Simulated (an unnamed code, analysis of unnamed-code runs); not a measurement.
# A hop of O in SnO2 (P4_2/mnm), charge 0, part 4 of 4

Aim: the barrier of one jump in SnO2 (P4_2/mnm) at charge 0: V_O hop (2.6 Å). The model is a cell of 72 host atoms with 1 O taken out; O is the atom that moves.

unnamed code; plane-wave PAW DFT, PBEsol; nudged elastic band between two relaxed defect structures; PAW set soft_1.

So far, barrier forward (eV): step 4 (nudged elastic band, charge 0, PBEsol) 2.10; step 6 (barrier from single points, PBEsol, denser k-mesh) 2.10; step 8 (barrier from single points, LDA, LDA PBEsol, analysis of unnamed-code runs) 1.83; step 10 (barrier from single points, r2SCAN) 2.61.

## (11) Single point at the top of the path, PBEsol

A single point at the top of the band gives the levels near the gap and the populations there.

This step: plane-wave PAW DFT, PBEsol; single point of a defect supercell on a structure of the PBEsol path; PAW set soft_1.

Contents of q0.top.probe/input.yaml:

```yaml
crystal:
  lattice:
    - [9.53562392, 0.0, 0.0]
    - [0.0, 9.53562392, 0.0]
    - [0.0, 0.0, 9.63570775]
  atoms:
    - { symbol: Sn, position: [0.24745355, 0.24725044, 0.16653834] }
    - { symbol: Sn, position: [-0.00012229, -0.00030361, 0.0004012] }
[... 4 atom lines left out ...]
    - { symbol: Sn, position: [0.25438744, 0.25418424, 0.500433] }
[... 4 atom lines left out ...]
    - { symbol: O, position: [0.34732644, 0.34711975, 0.32672824] }
[... 5 atom lines left out ...]
    - { symbol: O, position: [0.34738405, 0.34717372, 0.67452037] }
[... 3 atom lines left out ...]
    - { symbol: O, position: [0.40019159, 0.60084859, 0.15830339] }
[... 2 atom lines left out ...]
    - { symbol: Sn, position: [0.24270716, 0.75641492, 0.50039741] }
[... 16 atom lines left out ...]
    - { symbol: Sn, position: [0.75665281, 0.24246809, 0.50039686] }
[... 1 atom line left out ...]
    - { symbol: O, position: [0.49280775, 0.49259548, 0.50048162] }
[... 15 atom lines left out ...]
    - { symbol: Sn, position: [0.749045, 0.74884187, 0.50040917] }
    - { symbol: Sn, position: [0.5010225, 0.50079607, 0.30792139] }
[... 2 atom lines left out ...]
    - { symbol: O, position: [0.65291849, 0.65272113, 0.32956532] }
[... 2 atom lines left out ...]
    - { symbol: Sn, position: [0.50098065, 0.50074402, 0.69292862] }
[... 2 atom lines left out ...]
    - { symbol: O, position: [0.65299198, 0.65279128, 0.67083201] }
    - { symbol: O, position: [0.84797824, 0.84775796, 0.66624689] }
basis:
  ecutwfc: 420
  xc_grid: 2
hamiltonian:
  xc: pbesol
  pseudopotentials: { kind: paw, paw: { folder: soft_1 }, xc_functional: pbe }
kpoints:
  mp_grid: { grid: [1, 1, 1], shift: [0.25, 0.25, 0.25] }
scf:
  occupations: { method: fixed }
  max_iter: 120
output:
  forces: true
  eigenvalues: true
  eigenstates: { localisation: true }
  populations: true
  write_density: true
  write_potential: true
  volumetric_format: npy
  elf: true
checkpoint:
  write: "../q0.top.probe.run"
  compress: false
  write_wavefunctions: false
  write_every: 100000
```

The run is started by

```sh
$ dft run input.yaml --threads 4 --pin off --max-ram 8478MiB --backend cpu --events-out ev --progress --plain --runs-dir out
```

Numbers of over 12 decimals in the logs are rounded to 6 here.

Output:

```text
[...]
Crystal: 71 atoms, lattice volume = 876.157 Å³
Basis set: ecut = 420 eV, 17081 PW (Γ), exchange–correlation on 128×128×144 points (8 copies of the dense FFT grid, shifted against one another)
Bands: 380, of which v1, the nominal top of the filled ones, is band 309 counted from 1 (308 counted from 0)
Symmetry: 1 space group operations
[...]
k-points: 1
[...]
SCF iter   1: F=—  HF=-169161.574826 eV  |F-HF|=—  |Δ(HF+E_count)|=         —  Δρ=6.82e-2  dr2=3.12e1  ethr=3.10e-3  ⟨swp⟩=4.0  Hψ=1307  notcnv=0  defer=68
[...]
SCF iter  11: F=-169154.466599 eV  HF=-169154.466599 eV  |F-HF|=1.21e-8  |Δ(HF+E_count)|=   1.25e-7  Δρ=2.22e-6  dr2=3.92e-8  ethr=1.62e-11  ⟨swp⟩=20.0  Hψ=3869  notcnv=0
SCF 1 converged in 11 iterations: F = -169154.466599 eV  dr2 = 3.92e-8
[...]
SCF converged after 11 iterations
Free energy (F): -169154.466599 eV
[...]
atom  60  Sn    -0.00278301    -0.00278462    -0.00042906
  atom  61  Sn    -0.01070252    -0.01050261     0.00712740
  [... 2 atoms left out ...]
  atom  64  O      0.00916634     0.00908143     0.00091037
  [... 2 atoms left out ...]
  atom  67  Sn    -0.00982562    -0.00953860     0.01756289
[...]
atom  70  O      0.00379267     0.00371114    -0.00112398
  [... 1 atom left out ...]
  max |Σ_I F_I| component: 2.36e-6 eV/Å
--- Band table (eV) ---
[...]
--- Löwdin populations: 71 sites ---
  site symbol       q [e]
     0     Sn     12.3081
     1     Sn     12.2959
[...]
6     Sn     12.3181
[...]
11      O      6.7960
[...]
17      O      6.7950
[...]
24     Sn     12.4068
[...]
43      O      6.8308
  [... 15 atoms left out ...]
    59     Sn     12.3181
    60     Sn     12.2921
  [... 2 atoms left out ...]
    63      O      6.7975
  [... 2 atoms left out ...]
    66     Sn     12.2911
  [... 2 atoms left out ...]
    69      O      6.7985
  [... 1 atom left out ...]
  spilling = 0.004884 (of n_electrons = 618.000000)
[key lines of the parts left out:]
Fermi energy:    10.874963 eV
```

Wall time 38 s (4 threads of Arm Neoverse V1, shared host); peak memory 1.9 GiB; 2.5 min of CPU time.

Read from the output:

* free energy: -169154.4666 eV

From eigenstates.tsv, first k-point; energies on the run's zero. The participation number counts the atoms that a state is spread over, of 71; bands count from 0.

```csv
spin,band,energy (eV),occupation,participation,largest share on,share
both,303,8.502,2.00,26.0,O71,0.09
both,304,8.535,2.00,21.6,O11,0.11
both,305,8.556,2.00,21.5,O24,0.09
both,306,8.582,2.00,22.6,O17,0.12
both,307,8.849,2.00,38.4,O3,0.04
both,308,10.875,2.00,57.3,Sn25,0.05
both,309,11.946,0.00,21.2,Sn25,0.12
both,310,12.306,0.00,44.1,Sn42,0.06
both,311,12.530,0.00,48.3,Sn42,0.05
both,312,12.912,0.00,47.7,Sn7,0.06
both,313,13.214,0.00,39.3,Sn20,0.06
```

Under PBEsol at one point at (¼, ¼, ¼), the highest filled state is spread over 57 of 71 atoms, and the lowest empty one, 1.07 eV above it, is spread over 21 of 71 atoms.

Valence electrons by atom (Löwdin), nearest atoms first, with the excess over far atoms of the same element, which can also hold differences between inequivalent host sites (the log counts sites from 0):

```csv
atom,distance from the centre (Å),electrons,excess
O44,0.10,6.831,0.032
Sn61,1.85,12.292,-0.017
Sn67,1.86,12.291,-0.018
O64,2.64,6.798,-0.001
O70,2.64,6.799,0.000
O12,2.65,6.796,-0.003
O18,2.66,6.795,-0.004
Sn7,3.31,12.318,0.009
```

ELF in the ab plane at fractional z = 0.500, through the centre, with atoms of Sn and O within 0.45 Å of it. It is the smooth field of the valence electrons, not physical close to the nuclei.

Ten even steps from '_' (0.00) to '@' (0.84), each cell a mean:
```
--##@@@@@@++..____..::::....++%%@@@@%%--______::::....
##%%**%%@@##::____________==%%%%**@@@@++..__________::
%%@@**##@@++::....________++@@%%**%%%%==....________::
##@@@@@@**::::::::..______--%%@@@@@@++::::::....____..
--****++::..____..::..____..==****==::..__..::..______
__......::______..::::..______....::..______......____
______..::..____::--::..________....::______..::--==::
--____..::::::::----::____________..::::..::--**@@@@%%
**..____....::::::::......::..______....::::##@@%%@@@@
++..________......__..==**##**--________..==@@@@++##@@
--________________..==##@@@@@@%%--________==%%@@@@%%##
..::==++--..______..**@@%%++%%@@**..______..++##%%**--
--##@@@@@@++..______++@@@@**%%@@**::__________..::....
**%%##%%@@##::______::**@@@@@@##==..________________::
%%@@**##@@**::....____..++##**==......::::....______::
##@@@@@@##--::::::..______....__..::----::::....____..
--**##++--..____..::..__________..::--::....::..______
__......::..______::....________..::::______..::..____
______..::..____..::::----..____..::::______..::----::
::______..::::..::==%%@@%%++..____..::::....::++%%@@##
++..____......::==@@%%%%@@%%::______..::::::**@@%%@@@@
++..__________::##@@**++@@%%::__________..==@@%%++##@@
--____________..##@@@@%%%%++..____________--%%@@@@%%%%
..::==++==..____--##%%##++....--++++--____..++%%%%##--
```
Columns run along a (9.5 Å), rows up along b (9.5 Å). Atoms in or near the plane, at fractional coordinates: Sn at (0.25, 0.25), O at (0.10, 0.40), O at (0.40, 0.10), Sn at (0.24, 0.76), O at (0.10, 0.90), Sn at (0.76, 0.24), O at (0.49, 0.49), O at (0.90, 0.09), Sn at (0.75, 0.75), O at (0.60, 0.90), O at (0.90, 0.60).

Electrostatic potential energy in the ab plane at fractional z = 0.500, through the centre, with atoms of Sn and O within 0.45 Å of it. With pseudopotentials it is smooth inside the atoms' cores, unlike the true potential.

Ten even steps from '0' (-28 eV) to '9' (16 eV), each cell a mean:
```
874589999999988546999999998
820049999999996001799999999
820038778999996100688889999
974364235799999635643478999
999742652589999997335337999
999726993489999986289826899
999733762589999986269626899
999863224789999998422247789
999987777899999999866772016
999999999999999999999971004
899999999999635999999994127
889999999997100699999999888
875699999997100699999999998
820049999999746999999999999
820038888999999999888889999
973365334789999998754578999
999852562489999997423226899
999843996279999987269825899
999852783379999987259825899
999874223677999998422236789
999988777511499999865572027
999999999300189999988871004
899999999611489999999994116
889999999988888899999999888
```
Columns run along a (9.5 Å; values clipped at the 3rd and 97th percentile), rows up along b (9.5 Å). Atoms in or near the plane, at fractional coordinates: Sn at (0.25, 0.25), O at (0.10, 0.40), O at (0.40, 0.10), Sn at (0.24, 0.76), O at (0.10, 0.90), Sn at (0.76, 0.24), O at (0.49, 0.49), O at (0.90, 0.09), Sn at (0.75, 0.75), O at (0.60, 0.90), O at (0.90, 0.60).

Valence density in the ab plane at fractional z = 0.500, through the centre, with atoms of Sn and O within 0.45 Å of it. It is the smooth field of the valence electrons, not physical close to the nuclei.

Ten even steps from '0' (0 e/Å³) to '9' (11 e/Å³), each cell a mean:
```
001100000000000111000000000
025410000000001353000000000
025410000000001353000000000
001100000000000111000000000
000002541000000000034300000
000015983000000000169710000
000003652000000000158510000
000000110000000000012100000
000000000000000000000002431
000000000000000000000003651
000000000000111000000001320
000000000000364100000000000
001100000000353100000000000
024410000000011000000000000
025510000000000000000000000
002100000000000000000000000
000001452000000000023200000
000003895000000000159720000
000002663000000000158720000
000000110000000000012200000
000000000133100000000002320
000000000256200000000003651
000000000123100000000001320
000000000000000000000000000
```
Columns run along a (9.5 Å), rows up along b (9.5 Å). Atoms in or near the plane, at fractional coordinates: Sn at (0.25, 0.25), O at (0.10, 0.40), O at (0.40, 0.10), Sn at (0.24, 0.76), O at (0.10, 0.90), Sn at (0.76, 0.24), O at (0.49, 0.49), O at (0.90, 0.09), Sn at (0.75, 0.75), O at (0.60, 0.90), O at (0.90, 0.60).

The distance between the highest filled and the lowest empty level goes from 1.39 eV at the start to 1.07 eV at the top.

## (12) Results

```json
{"barrier forward": "2.10 eV", "barrier backward": "2.10 eV", "end less start": "0.00 eV", "hop length": "2.62 Å", "band iterations, as the log counts them": "6", "barrier from single points, PBEsol, denser k-mesh": "2.10 eV", "barrier from single points, LDA": "1.83 eV", "barrier from single points, r2SCAN": "2.61 eV"}
```

What this shows: The top of the band lies 2.10 eV above the start and 2.10 eV above the end, which are alike in energy and neighbours. With an assumed prefactor of 1e13 per second it gives one hop a second along this one path at about 810 K; whether such hops link up through the crystal wasn't checked. At the top O44 stands 1.86 Å from its nearest Sn, 0.22 Å closer than at the start. Across functionals on this path (PBEsol 2.099, LDA 1.833 and r2SCAN 2.609 eV) the forward values spread by 0.776 eV. The order of the top as a saddle was not checked for all atoms, so a bent path could be lower. Keep in mind: one k-point off the zone centre stands for the whole zone; spin–orbit coupling, which can matter with heavy atoms, is left out.

[Logs are printed without paths, hosts, clocks, repeated set-up lines and the standing remarks that a program may print on its own settings, such as how far it seeks lower states.]

[Hosts, paths, dates, database ids (printed as entryN), source tags and the programs' standing remarks are cut or masked in the printed files.]
